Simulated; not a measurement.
# CdTe: B_T against temperature, fitted and tested on a withheld row

The database entry behind the starting cell differs from later determinations by our own check (an axis about 1.1 % short against later determinations), so it need not match the best structure at ambient conditions.

System: CdTe, 1 Cd and 1 Te in the cell, space group F-43m. Cell as run: a = 4.608, b = 4.608, c = 4.608 Å, angles 60.0, 60.0, 60.0°, 2 atoms. From the study “How CdTe (F-43m) expands on warming”.

Method: DFT PBE+D3(BJ), scalar-relativistic, plane waves, PAW. Settings shared by all rows: cutoff 487.2 eV, 8×8×8 k-mesh, fixed occupations, 4×4×4 q-mesh. The program's warnings: phonon interpolation lacks quadrupole term and thermal expansion settings.

Quasi-harmonic; a, b, c are the run's own cell vectors.

The table, with one value held back:

```csv
temperature (K),B_T (GPa)
0,39.56
50,39.29
100,38.76
150,38.19
200,37.60
250,37.02
298.15,36.46
300,36.44
350,35.87
400,35.30
450,34.73
500,?
550,33.63
600,33.08
650,32.54
700,32.01
750,31.49
800,30.98
```

**Question.** Choose a law, fit it, and give the withheld B_T (temperature = 500 K).

**Law.** Once most modes are excited, both the growth of the volume and the vibrations' own part of the curvature go almost in proportion to T, so B_T is close to a straight line. Only rows from 300 K up are used. In symbols, B_T = c0 + c1 τ, τ = T/100 K, with B_T in GPa.

**Fit.** Least squares on 10 rows: the means are 5.55 for τ and 33.607 for the value; the sums about the means are Sxx = 27.225 and Sxy = -29.7985. So c1 = Sxy/Sxx = -1.0945 and c0 = 33.607 − c1 × 5.55 = 39.6816.

```csv
temperature (K),τ,computed,fit,computed − fit
300,3,36.44,36.398,0.042
350,3.5,35.87,35.851,0.019
400,4,35.30,35.304,-0.004
450,4.5,34.73,34.756,-0.026
550,5.5,33.63,33.662,-0.032
600,6,33.08,33.115,-0.035
650,6.5,32.54,32.567,-0.027
700,7,32.01,32.020,-0.010
750,7.5,31.49,31.473,0.017
800,8,30.98,30.926,0.054
```

The modulus falls by 1.09 GPa for each 100 K, 3 % of its value at 300 K.

**Prediction.** At temperature = 500 K, τ = 5, so the law predicts 34.209 GPa. The computed value is 34.18 GPa, 0.029 below the prediction (0.1 % of it). The row lies between fitted rows, so this is an interpolation. The miss is about equal to the rms residual of the fit, 0.030.

Cost of the run (DFPT phonons and thermal expansion, PBE+D3(BJ), CdTe, 2 atoms, k-mesh 8×8×8, cutoff 487.2 eV, q-mesh 4×4×4): 23 min of wall time on 4 threads of Arm Neoverse V2, shared host.

[Logs are printed without paths, hosts, clocks, repeated set-up lines and the standing remarks that a program may print on its own settings, such as how far it seeks lower states.]

[Hosts, paths, dates, database ids (printed as entryN), source tags and the programs' standing remarks are cut or masked in the printed files.]

[A step with changed settings may run another functional than the one named; its input shows which.]

[Pressures of single members of a volume series are the stress at the run's cutoff; with an incomplete basis they can lie off −dE/dV of the same runs, and they are not shown converged.]
